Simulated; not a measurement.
**Charge state 0 of Si_F in MgF2 (P4_2/mnm)**

Aim: the structure, spin and electronic states of Si_F in MgF2 (P4_2/mnm) with charge 0. The model is a cell of 72 host atoms with 1 F taken out and 1 Si put in.

Main program and level: unnamed code; plane-wave PAW DFT, PBEsol; relaxation and single points of a defect supercell.

## Step 1: The starting structure

The cell holds 72 atoms: 24 Mg, 47 F and 1 Si. Its edges and angles: a = 9.279 Å, b = 9.279 Å, c = 9.191 Å, α = 90.0°, β = 90.0°, γ = 90.0°. It derives from MgF2 (space group P4_2/mnm). Nearest the centre at fractional (0.402, 0.598, 0.500): Si28 at 0.00 Å, Mg25 at 1.99 Å, Mg62 at 2.00 Å, Mg68 at 2.00 Å, F48 at 2.58 Å, F29 at 2.82 Å, F15 at 2.82 Å, F35 at 2.82 Å.

The host's dielectric constants go in as inputs: (2.03, 2.03, 2.06) for the electrons alone, (5.73, 5.73, 4.84) with the ions, from a response run on this crystal (DFPT, PBEsol) at that run's own cell.

The cell's shortest repeat is 9.2 Å.

Spin is on, and the cell's moment is fixed at 3 μB.

## Step 2: Relaxation, PBEsol

Random displacements of about 0.05 Å break the site symmetry at the start, so that the relaxation can reach a distorted minimum if there is one. Forces are taken at one point at (¼, ¼, ¼). The moment is locked at 3 μB to get this spin state; other moments, where tried, are runs of their own.

q0_M3.relax/input.yaml reads:

```yaml
crystal:
  lattice:
    - [9.27873723, 0.0, 0.0]
    - [0.0, 9.27873723, 0.0]
    - [0.0, 0.0, 9.19092355]
  atoms:
    - { symbol: Mg, position: [0.25, 0.25, 0.16666667] }
    - { symbol: Mg, position: [0.0, 0.0, 0.0] }
    - { symbol: F, position: [0.34826869, 0.34826869, 0.0] }
    - { symbol: F, position: [0.40173131, 0.09826869, 0.16666667] }
    - { symbol: F, position: [0.15173131, 0.15173131, 0.0] }
    - { symbol: F, position: [0.09826869, 0.40173131, 0.16666667] }
    - { symbol: Mg, position: [0.25, 0.25, 0.5] }
    - { symbol: Mg, position: [0.0, 0.0, 0.33333333] }
    - { symbol: F, position: [0.34826869, 0.34826869, 0.33333333] }
    - { symbol: F, position: [0.40173131, 0.09826869, 0.5] }
    - { symbol: F, position: [0.15173131, 0.15173131, 0.33333333] }
    - { symbol: F, position: [0.09826869, 0.40173131, 0.5] }
    - { symbol: Mg, position: [0.25, 0.25, 0.83333333] }
    - { symbol: Mg, position: [0.0, 0.0, 0.66666667] }
    - { symbol: F, position: [0.34826869, 0.34826869, 0.66666667] }
    - { symbol: F, position: [0.40173131, 0.09826869, 0.83333333] }
    - { symbol: F, position: [0.15173131, 0.15173131, 0.66666667] }
    - { symbol: F, position: [0.09826869, 0.40173131, 0.83333333] }
    - { symbol: Mg, position: [0.25, 0.75, 0.16666667] }
    - { symbol: Mg, position: [0.0, 0.5, 0.0] }
    - { symbol: F, position: [0.34826869, 0.84826869, 0.0] }
    - { symbol: F, position: [0.40173131, 0.59826869, 0.16666667] }
    - { symbol: F, position: [0.15173131, 0.65173131, 0.0] }
    - { symbol: F, position: [0.09826869, 0.90173131, 0.16666667] }
    - { symbol: Mg, position: [0.25, 0.75, 0.5] }
    - { symbol: Mg, position: [0.0, 0.5, 0.33333333] }
    - { symbol: F, position: [0.34826869, 0.84826869, 0.33333333] }
    - { symbol: Si, position: [0.40173131, 0.59826869, 0.5] }
    - { symbol: F, position: [0.15173131, 0.65173131, 0.33333333] }
    - { symbol: F, position: [0.09826869, 0.90173131, 0.5] }
    - { symbol: Mg, position: [0.25, 0.75, 0.83333333] }
    - { symbol: Mg, position: [0.0, 0.5, 0.66666667] }
    - { symbol: F, position: [0.34826869, 0.84826869, 0.66666667] }
    - { symbol: F, position: [0.40173131, 0.59826869, 0.83333333] }
    - { symbol: F, position: [0.15173131, 0.65173131, 0.66666667] }
    - { symbol: F, position: [0.09826869, 0.90173131, 0.83333333] }
    - { symbol: Mg, position: [0.75, 0.25, 0.16666667] }
    - { symbol: Mg, position: [0.5, 0.0, 0.0] }
    - { symbol: F, position: [0.84826869, 0.34826869, 0.0] }
    - { symbol: F, position: [0.90173131, 0.09826869, 0.16666667] }
    - { symbol: F, position: [0.65173131, 0.15173131, 0.0] }
    - { symbol: F, position: [0.59826869, 0.40173131, 0.16666667] }
    - { symbol: Mg, position: [0.75, 0.25, 0.5] }
    - { symbol: Mg, position: [0.5, 0.0, 0.33333333] }
    - { symbol: F, position: [0.84826869, 0.34826869, 0.33333333] }
    - { symbol: F, position: [0.90173131, 0.09826869, 0.5] }
    - { symbol: F, position: [0.65173131, 0.15173131, 0.33333333] }
    - { symbol: F, position: [0.59826869, 0.40173131, 0.5] }
    - { symbol: Mg, position: [0.75, 0.25, 0.83333333] }
    - { symbol: Mg, position: [0.5, 0.0, 0.66666667] }
    - { symbol: F, position: [0.84826869, 0.34826869, 0.66666667] }
    - { symbol: F, position: [0.90173131, 0.09826869, 0.83333333] }
    - { symbol: F, position: [0.65173131, 0.15173131, 0.66666667] }
    - { symbol: F, position: [0.59826869, 0.40173131, 0.83333333] }
    - { symbol: Mg, position: [0.75, 0.75, 0.16666667] }
    - { symbol: Mg, position: [0.5, 0.5, 0.0] }
    - { symbol: F, position: [0.84826869, 0.84826869, 0.0] }
    - { symbol: F, position: [0.90173131, 0.59826869, 0.16666667] }
    - { symbol: F, position: [0.65173131, 0.65173131, 0.0] }
    - { symbol: F, position: [0.59826869, 0.90173131, 0.16666667] }
    - { symbol: Mg, position: [0.75, 0.75, 0.5] }
    - { symbol: Mg, position: [0.5, 0.5, 0.33333333] }
    - { symbol: F, position: [0.84826869, 0.84826869, 0.33333333] }
    - { symbol: F, position: [0.90173131, 0.59826869, 0.5] }
    - { symbol: F, position: [0.65173131, 0.65173131, 0.33333333] }
    - { symbol: F, position: [0.59826869, 0.90173131, 0.5] }
    - { symbol: Mg, position: [0.75, 0.75, 0.83333333] }
    - { symbol: Mg, position: [0.5, 0.5, 0.66666667] }
    - { symbol: F, position: [0.84826869, 0.84826869, 0.66666667] }
    - { symbol: F, position: [0.90173131, 0.59826869, 0.83333333] }
    - { symbol: F, position: [0.65173131, 0.65173131, 0.66666667] }
    - { symbol: F, position: [0.59826869, 0.90173131, 0.83333333] }
  host:
    repeats: [2, 2, 3]
    atoms:
      - { symbol: Mg, position: [0.5, 0.5, 0.5] }
      - { symbol: Mg, position: [0.0, 0.0, 0.0] }
      - { symbol: F, position: [0.69653738, 0.69653738, 0.0] }
      - { symbol: F, position: [0.80346262, 0.19653738, 0.5] }
      - { symbol: F, position: [0.30346262, 0.30346262, 0.0] }
      - { symbol: F, position: [0.19653738, 0.80346262, 0.5] }
basis:
  ecutwfc: 420
  xc_grid: 2
hamiltonian:
  xc: pbesol
  pseudopotentials: { kind: paw, paw: { folder: soft_1 }, xc_functional: pbe }
kpoints:
  mp_grid: { grid: [1, 1, 1], shift: [0.25, 0.25, 0.25] }
magnetization:
  spin_polarized: true
  initial_magnetization: 3
  spin_locking: { lock_magnetization: hard }
scf:
  occupations: { method: fixed }
  max_iter: 100
output:
  forces: true
  charged_corrections:
    epsilon: [2.03, 2.03, 2.06]
    static_epsilon: [5.73, 5.73, 4.84]
    defect_position: [0.401731, 0.598269, 0.5]
relax:
  f_tol: 0.02
  max_steps: 80
  random_displacement: { amplitude: 0.05, seed: 7578 }
checkpoint:
  write: "../q0_M3.relax.run"
  compress: false
  write_wavefunctions: true
  write_every: 100000
```

The run is started by

```bash
$ dft run input.yaml --threads 4 --pin off --max-ram 15073MiB --backend cpu --events-out ev --progress --plain --runs-dir out
```

Numbers of over 12 decimals in the logs are rounded to 6 here.

Output:

```text
[... repeated set-up lines and file paths are left out, and long positions are rounded to six places ...]
Engine: dft, x86_64-unknown-linux-gnu
Pseudopotentials: kind: paw
Pseudopotential: Mg, paw, valence charge 10, recommended cutoff 420 eV (normal), soft_1/Mg.paw
Pseudopotential: F, paw, valence charge 7, recommended cutoff 420 eV (normal), soft_1/F.paw
Pseudopotential: Si, paw, valence charge 4, recommended cutoff 420 eV (normal), soft_1/Si.paw
Functional definition: PBEsol
  exchange = pbesol_x
  correlation = pbesol_c
Crystal: 72 atoms, lattice volume = 791.292 Å³
Basis set: ecut = 420 eV, 15483 PW (Γ), exchange–correlation on 128×128×128 points (8 copies of the dense FFT grid, shifted against one another)
Bands: 360, of which v1, the nominal top of the filled ones, is band 287 counted from 1 (286 counted from 0)
Symmetry: 1 space group operations
k-points: 1
Non-local potential: Mg, projectors of the file, l = 0: 3, l = 1: 2, l = 2: 1
Non-local potential: F, projectors of the file, l = 0: 2, l = 1: 2, l = 2: 1
Non-local potential: Si, projectors of the file, l = 0: 2, l = 1: 2, l = 2: 1
PAW form: soft (Blöchl's): semilocal exchange-correlation on the pseudo side does not see the compensation charge
PAW frozen core: Mg, regenerated for the run's functional, and the local potential with it (the file was generated under x = pbe(κ = 0.804, μ = 0.219515), c = pbe(β = 0.066725))
PAW frozen core: F, regenerated for the run's functional, and the local potential with it (the file was generated under x = pbe(κ = 0.804, μ = 0.219515), c = pbe(β = 0.066725))
PAW frozen core: Si, regenerated for the run's functional, and the local potential with it (the file was generated under x = pbe(κ = 0.804, μ = 0.219515), c = pbe(β = 0.066725))
PAW one-centre angular grid: Mg, 110 points (default); XC on 64 Gauss nodes
PAW one-centre angular grid: F, 110 points (default); XC on 64 Gauss nodes
PAW one-centre angular grid: Si, 110 points (default); XC on 64 Gauss nodes
Initial density: superposition of atomic densities (chi_scale 0.1, normalization cell, long waves kept (reshape's long-wave potential 0.67 eV rms))
Starting moments: Σ|m| = 3 μB on 72 of 72 sites
Initial wavefunctions: pseudopotential atomic-orbital guess
Functional: x = pbesol(κ = 0.804, μ = 0.123457), c = pbesol(β = 0.046)
SCF iter   1: F=—  HF=-84274.017985 eV  |F-HF|=—  |Δ(HF+E_count)|=         —  Δρ=7.18e-2 (↑6.18e-2 ↓7.18e-2)  dr2=1.53e2  dr2_m=1.24e0  M=3.000 μB ∫|m|=3.118 μB  β_m=0.30  ethr=3.10e-3  ⟨swp⟩=6.0  Hψ=2150  notcnv=0  defer=140
preconditioner: auto → Resta (q_TF=auto, 2.585 Å⁻¹)  ε∞=3.1  [insulator: Δε(μ)=0.096 eV  Ē_g=17.637 eV  n_scr=250 (ndim 8)  ℏωp=25.8 eV  f_vac=0.002  ε∞_Penn≈3.1]
spin=Collinear: Resta preconditioning applied to the charge; magnetization (m = ρ↑ − ρ↓) channel mixes plain (no charge-response kernel on spin).
SCF iter   2: F=—  HF=-84246.361865 eV  |F-HF|=—  |Δ(HF+E_count)|=    2.77e1  Δρ=3.77e-2 (↑3.45e-2 ↓3.77e-2)  dr2=3.26e1  dr2_m=8.27e-1  M=3.000 μB ∫|m|=3.248 μB  β_m=0.39  ethr=3.10e-3  ⟨swp⟩=3.0  Hψ=1304  notcnv=0  defer=142
SCF iter   3: F=—  HF=-84239.897918 eV  |F-HF|=—  |Δ(HF+E_count)|=    6.46e0  Δρ=1.83e-2 (↑1.75e-2 ↓1.83e-2)  dr2=9.58e0  dr2_m=2.07e-1  M=3.000 μB ∫|m|=3.167 μB  β_m=0.51  ethr=3.10e-3  ⟨swp⟩=2.0  Hψ=1299  notcnv=0  defer=141
SCF iter   4: F=—  HF=-84237.975716 eV  |F-HF|=—  |Δ(HF+E_count)|=    1.92e0  Δρ=5.19e-3 (↑5.19e-3 ↓5.00e-3)  dr2=1.10e0  dr2_m=6.07e-3  M=3.000 μB ∫|m|=3.094 μB  β_m=0.57  ethr=1.67e-3  ⟨swp⟩=2.5  Hψ=1248  notcnv=0  defer=140
SCF iter   5: F=—  HF=-84237.735208 eV  |F-HF|=—  |Δ(HF+E_count)|=   2.41e-1  Δρ=2.40e-3 (↑1.91e-3 ↓2.40e-3)  dr2=1.16e-1  dr2_m=5.88e-3  M=3.000 μB ∫|m|=3.060 μB  β_m=0.69  ethr=1.92e-4  ⟨swp⟩=2.5  Hψ=1063  notcnv=0  defer=142
SCF iter   6: F=—  HF=-84237.754535 eV  |F-HF|=—  |Δ(HF+E_count)|=   1.93e-2  Δρ=7.89e-4 (↑6.48e-4 ↓7.89e-4)  dr2=1.23e-2  dr2_m=9.03e-4  M=3.000 μB ∫|m|=3.049 μB  β_m=0.84  ethr=2.02e-5  ⟨swp⟩=2.5  Hψ=1160  notcnv=0  defer=143
SCF iter   7: F=—  HF=-84237.761651 eV  |F-HF|=—  |Δ(HF+E_count)|=   7.12e-3  Δρ=4.27e-4 (↑3.86e-4 ↓4.27e-4)  dr2=3.48e-3  dr2_m=5.49e-5  M=3.000 μB ∫|m|=3.044 μB  β_m=0.72  ethr=2.15e-6  ⟨swp⟩=2.0  Hψ=1033  notcnv=0  defer=143
SCF iter   8: F=—  HF=-84237.762948 eV  |F-HF|=—  |Δ(HF+E_count)|=   1.30e-3  Δρ=1.09e-4 (↑7.14e-5 ↓1.09e-4)  dr2=4.26e-4  dr2_m=1.20e-5  M=3.000 μB ∫|m|=3.043 μB  β_m=0.86  ethr=6.08e-7  ⟨swp⟩=2.0  Hψ=1013  notcnv=0  defer=143
SCF iter   9: F=—  HF=-84237.762971 eV  |F-HF|=—  |Δ(HF+E_count)|=   2.29e-5  Δρ=6.00e-5 (↑3.24e-5 ↓6.00e-5)  dr2=6.97e-5  dr2_m=3.26e-6  M=3.000 μB ∫|m|=3.042 μB  β_m=0.80  ethr=7.44e-8  ⟨swp⟩=2.0  Hψ=870  notcnv=0  defer=143
SCF iter  10: F=—  HF=-84237.762951 eV  |F-HF|=—  |Δ(HF+E_count)|=   1.94e-5  Δρ=2.96e-5 (↑2.96e-5 ↓2.84e-5)  dr2=1.35e-5  dr2_m=1.37e-7  M=3.000 μB ∫|m|=3.042 μB  β_m=0.71  ethr=1.22e-8  ⟨swp⟩=2.0  Hψ=981  notcnv=0  defer=143
SCF iter  11: F=-84237.762951 eV  HF=-84237.762951 eV  |F-HF|=4.54e-7  |Δ(HF+E_count)|=   9.26e-7  Δρ=6.85e-6 (↑5.69e-6 ↓6.85e-6)  dr2=1.03e-6  dr2_m=6.47e-8  M=3.000 μB ∫|m|=3.042 μB  ethr=1.75e-9  ⟨swp⟩=3.0  Hψ=1805  notcnv=0
SCF 1 converged in 11 iterations: F = -84237.762951 eV  dr2 = 1.03e-6
  greatest PAW one-centre occupation: 1.000 electrons in one spin orbital (limit 2), on the Mg atom at site 24 (counted from 0), in its partial waves of l = 1
relax step   1: F+E_penalty+E_count = -84237.76295101 eV  Δ(F+E_penalty+E_count) = +0.000e0 eV  max|allowed force component| = 5.705e0 eV/Å  Δτ_max = 0.0000 Å  (11 SCF iters, dr2 threshold 1.00e-5 eV, accepted)
[... the SCF cycles and remarks between the steps are left out from here to the last step ...]
relax step   2: F+E_penalty+E_count = -84240.84552535 eV  Δ(F+E_penalty+E_count) = -3.083e0 eV  max|allowed force component| = 2.679e0 eV/Å  Δτ_max = 0.1983 Å  (5 SCF iters, dr2 threshold 1.00e-4 eV, accepted)
relax step   3: F+E_penalty+E_count = -84242.24379875 eV  Δ(F+E_penalty+E_count) = -1.398e0 eV  max|allowed force component| = 4.443e-1 eV/Å  Δτ_max = 0.1910 Å  (6 SCF iters, dr2 threshold 1.00e-4 eV, accepted)
relax step   4: F+E_penalty+E_count = -84242.50301399 eV  Δ(F+E_penalty+E_count) = -2.592e-1 eV  max|allowed force component| = 2.232e-1 eV/Å  Δτ_max = 0.2000 Å  (7 SCF iters, dr2 threshold 1.23e-5 eV, accepted)
relax step   5: F+E_penalty+E_count = -84242.59899553 eV  Δ(F+E_penalty+E_count) = -9.598e-2 eV  max|allowed force component| = 2.415e-1 eV/Å  Δτ_max = 0.2000 Å  (7 SCF iters, dr2 threshold 3.11e-6 eV, accepted)
relax step   6: F+E_penalty+E_count = -84242.67247614 eV  Δ(F+E_penalty+E_count) = -7.348e-2 eV  max|allowed force component| = 1.628e-1 eV/Å  Δτ_max = 0.1953 Å  (6 SCF iters, dr2 threshold 1.47e-5 eV, accepted)
relax step   7: F+E_penalty+E_count = -84242.71520865 eV  Δ(F+E_penalty+E_count) = -4.273e-2 eV  max|allowed force component| = 3.960e-2 eV/Å  Δτ_max = 0.1396 Å  (6 SCF iters, dr2 threshold 1.21e-5 eV, accepted)
relax step   8: F+E_penalty+E_count = -84242.71690015 eV  Δ(F+E_penalty+E_count) = -1.691e-3 eV  max|allowed force component| = 2.251e-2 eV/Å  Δτ_max = 0.0212 Å  (7 SCF iters, accepted)
SCF iter   1: F=—  HF=-84242.715298 eV  |F-HF|=—  |Δ(HF+E_count)|=         —  Δρ=1.34e-4 (↑1.27e-4 ↓1.34e-4)  dr2=2.41e-4  dr2_m=8.45e-6  M=3.000 μB ∫|m|=3.029 μB  β_m=0.30  ethr=3.47e-7  ⟨swp⟩=5.0  Hψ=1505  notcnv=0  defer=143
SCF iter   2: F=—  HF=-84242.715294 eV  |F-HF|=—  |Δ(HF+E_count)|=   4.26e-6  Δρ=9.46e-5 (↑8.94e-5 ↓9.46e-5)  dr2=1.20e-4  dr2_m=4.31e-6  M=3.000 μB ∫|m|=3.029 μB  β_m=0.65  ethr=4.21e-8  ⟨swp⟩=2.0  Hψ=1031  notcnv=0  defer=139
SCF iter   3: F=—  HF=-84242.715284 eV  |F-HF|=—  |Δ(HF+E_count)|=   1.04e-5  Δρ=1.03e-5 (↑9.65e-6 ↓1.03e-5)  dr2=1.90e-6  dr2_m=3.36e-8  M=3.000 μB ∫|m|=3.029 μB  β_m=0.64  ethr=2.10e-8  ⟨swp⟩=2.0  Hψ=1152  notcnv=0  defer=139
SCF iter   4: F=—  HF=-84242.717060 eV  |F-HF|=—  |Δ(HF+E_count)|=   1.78e-3  Δρ=4.23e-6 (↑4.11e-6 ↓4.23e-6)  dr2=2.73e-7  dr2_m=7.24e-9  M=3.000 μB ∫|m|=3.029 μB  β_m=0.69  ethr=3.32e-10  ⟨swp⟩=2.0  Hψ=1127  notcnv=0  defer=139
SCF iter   5: F=-84242.717060 eV  HF=-84242.717060 eV  |F-HF|=4.64e-9  |Δ(HF+E_count)|=   6.97e-8  Δρ=1.25e-6 (↑1.17e-6 ↓1.25e-6)  dr2=2.93e-8  dr2_m=1.06e-9  M=3.000 μB ∫|m|=3.029 μB  ethr=1.75e-11  ⟨swp⟩=3.5  Hψ=1876  notcnv=0
SCF 9 converged in 5 iterations: F = -84242.717060 eV  dr2 = 2.93e-8
relax step   9: F+E_penalty+E_count = -84242.71705973 eV  Δ(F+E_penalty+E_count) = -1.596e-4 eV  max|allowed force component| = 2.910e-3 eV/Å  Δτ_max = 0.0041 Å  (5 SCF iters, accepted)
NSCF: frozen V_eff on 1 k-points
the band table was solved once a step of the walk had ended and its energy, with any forces and stress, was formed, with the checks that follow a solve (3019 applications of the Hamiltonian). They found nothing against the state; [...]
SCF converged after 5 iterations
Magnetization: 3.0000 μB (288.0000 up, 285.0000 down)
Absolute magnetization: 3.0225 μB (∫|ρ↑−ρ↓|, with the PAW one-centre terms)
Spin contamination: 0.0026 ħ² per cell (⟨S²⟩ above its minimum at these occupations)
Per-site moments (μB) at R_I (Å): [(0.000176632, 0.817157), (2.736950145981187e-5, 0.811691), (0.000351107, 0.823735), [... 69 left out ...]
Free energy (F): -84242.717060 eV
Harris-Foulkes:  -84242.717060 eV  (|F-HF|=4.64e-9)
Internal energy: -84242.717060 eV  (E = F + TS)
E sigma→0 (E₀):  -84242.717060 eV
Fermi energy:    6.858889 (↑ 6.858889, ↓ 3.173098) eV
--- Per-component energies (eV) ---
  E_band       = -9760.906199
  E_kinetic    = 11101.180743
  E_local      = -66508.322370  (includes V_loc(G=0)·N_el)
  E_nonlocal   = 8826.452860
  E_hartree    = 23387.526553
  E_xc         = -4291.351172
  E_vxc        = -5518.751122  (∫ρ·V_xc dr)
  E_paw        = -16772.268375  (= ΣΔE_a)
  E_vpaw       = -4436.551453  (= ΣTr[D̂ρ^β])
  E_aug_tail   = 0.029090  (compensation charges beyond the density's cutoff)
  E_ewald      = -39989.403450
  E_core_change = 3.439062  (= ΣΔE_core)
  E_smearing   = -0.000000  (= −TS)
  E_closure    = 0.000000  (closes the sum)
  Σ components = -84242.717060   (vs F -84242.717060, Δ=0.00e0)
--- Forces (eV/Å), atoms counted from 1 ---
  atom   1  Mg     0.00002464    -0.00222015    -0.00202191
  atom   2  Mg    -0.00024144     0.00178839     0.00002499
  [... 12 atoms left out ...]
  atom  15  F     -0.00031143     0.00070416    -0.00069397
  [... 9 atoms left out ...]
  atom  25  Mg     0.00213906     0.00044401     0.00001769
  [... 2 atoms left out ...]
  atom  28  Si     0.00036906    -0.00107321    -0.00012793
  atom  29  F     -0.00052719    -0.00041291     0.00013799
  [... 3 atoms left out ...]
  atom  33  F     -0.00076274    -0.00261694    -0.00064174
  [... 1 atom left out ...]
  atom  35  F     -0.00060919    -0.00051254    -0.00007386
  [... 12 atoms left out ...]
  atom  48  F     -0.00086234     0.00251206     0.00000047
  [... 13 atoms left out ...]
  atom  62  Mg    -0.00023934    -0.00119373     0.00025280
  [... 5 atoms left out ...]
  atom  68  Mg    -0.00033376    -0.00104171    -0.00009743
  [... 2 atoms left out ...]
  atom  71  F     -0.00035315     0.00000349    -0.00207216
  [... 1 atom left out ...]
  max |Σ_I F_I| component: 2.54e-5 eV/Å
--- Band table (eV) ---
  k-point 0 ↑: bands = ["-68.2968", "-68.1822", "-68.1310", "-68.1306", [... 352 left out ...] "17.9326", "17.9771", "18.0383", "18.0730"]
  k-point 0 ↓: bands = ["-68.2918", "-68.1556", "-68.1105", "-68.1089", [... 352 left out ...] "17.9799", "18.0425", "18.0901", "18.1156"]
--- Relaxed structure (9 steps of the walk, 9 accepted, 0 SCFs on fresh bases) ---
  F+E_penalty+E_count = -84242.71705973 eV   max|allowed force component| = 2.910e-3 eV/Å
  atoms:
    - { symbol: Mg, position: [0.249154, 0.247043, 0.165547] }
    - { symbol: Mg, position: [-0.000182, -0.002801, -0.000158] }
    [... 12 atoms left out ...]
    - { symbol: F, position: [0.348485, 0.344573, 0.668371] }
    [... 9 atoms left out ...]
    - { symbol: Mg, position: [0.205470, 0.765339, 0.499853] }
    [... 2 atoms left out ...]
    - { symbol: Si, position: [0.451695, 0.676302, 0.499863] }
    - { symbol: F, position: [0.142638, 0.654367, 0.329616] }
    [... 3 atoms left out ...]
    - { symbol: F, position: [0.322399, 0.873420, 0.672032] }
    [... 1 atom left out ...]
    - { symbol: F, position: [0.142617, 0.654372, 0.670084] }
    [... 12 atoms left out ...]
    - { symbol: F, position: [0.594544, 0.386445, 0.499850] }
    [... 13 atoms left out ...]
    - { symbol: Mg, position: [0.513111, 0.478716, 0.320663] }
    [... 5 atoms left out ...]
    - { symbol: Mg, position: [0.513056, 0.478696, 0.679029] }
    [... 2 atoms left out ...]
    - { symbol: F, position: [0.678801, 0.626944, 0.676464] }
    [... 1 atom left out ...]
```

Elapsed: 4.8 min, on 4 threads of Intel Xeon Platinum 8259CL at 2.50GHz (Skylake/Cascade Lake), shared host; peak memory 3.2 GiB.

Step by step:

| step | energy less that of the first step (eV) | largest force component (eV/Å) |
| --- | --- | --- |
| 1 | 0.0000 | 5.7052 |
| 2 | -3.0826 | 2.6791 |
| 3 | -4.4808 | 0.4443 |
| 4 | -4.7401 | 0.2232 |
| 5 | -4.8360 | 0.2415 |
| 6 | -4.9095 | 0.1628 |
| 7 | -4.9523 | 0.0396 |
| 8 | -4.9539 | 0.0225 |
| 9 | -4.9541 | 0.0029 |

The atoms that moved most (Å, from the sites as typed, ahead of the random displacement, the mean shift of all atoms taken out):

```csv
atom,dx,dy,dz,length
Si28,0.469,0.725,0.000,0.864
Mg25,-0.408,0.144,0.000,0.433
F65,0.257,-0.229,-0.092,0.356
F71,0.256,-0.229,0.091,0.355
F27,-0.235,0.235,-0.051,0.336
F33,-0.235,0.235,0.051,0.336
Mg62,0.127,-0.196,-0.115,0.260
Mg68,0.126,-0.196,0.115,0.260
```

The largest force component ends at 0.0029 eV/Å, within the tolerance of 0.02 eV/Å. The energy fell by 4.95 eV, counted from the randomly displaced start.

Neighbours of Si28 at the end:

| atom | distance (Å) |
| --- | --- |
| Mg25 | 2.429 |
| Mg68 | 2.529 |
| Mg62 | 2.530 |
| F66 | 2.679 |
| F71 | 2.699 |
| F33 | 2.700 |
| F65 | 2.700 |
| F27 | 2.700 |

[end of part 1 of 2]

[Logs are printed without paths, hosts, clocks, repeated set-up lines and the standing remarks that a program may print on its own settings, such as how far it seeks lower states.]

[Hosts, paths, dates, database ids (printed as entryN), source tags and the programs' standing remarks are cut or masked in the printed files.]

[A defect's name tells the site on which it was built; relaxed atoms can leave that site.]

[For some hosts the program warned that the k-mesh of the response run may be too coarse for force constants and the static dielectric constant; such warnings are not shown here.]
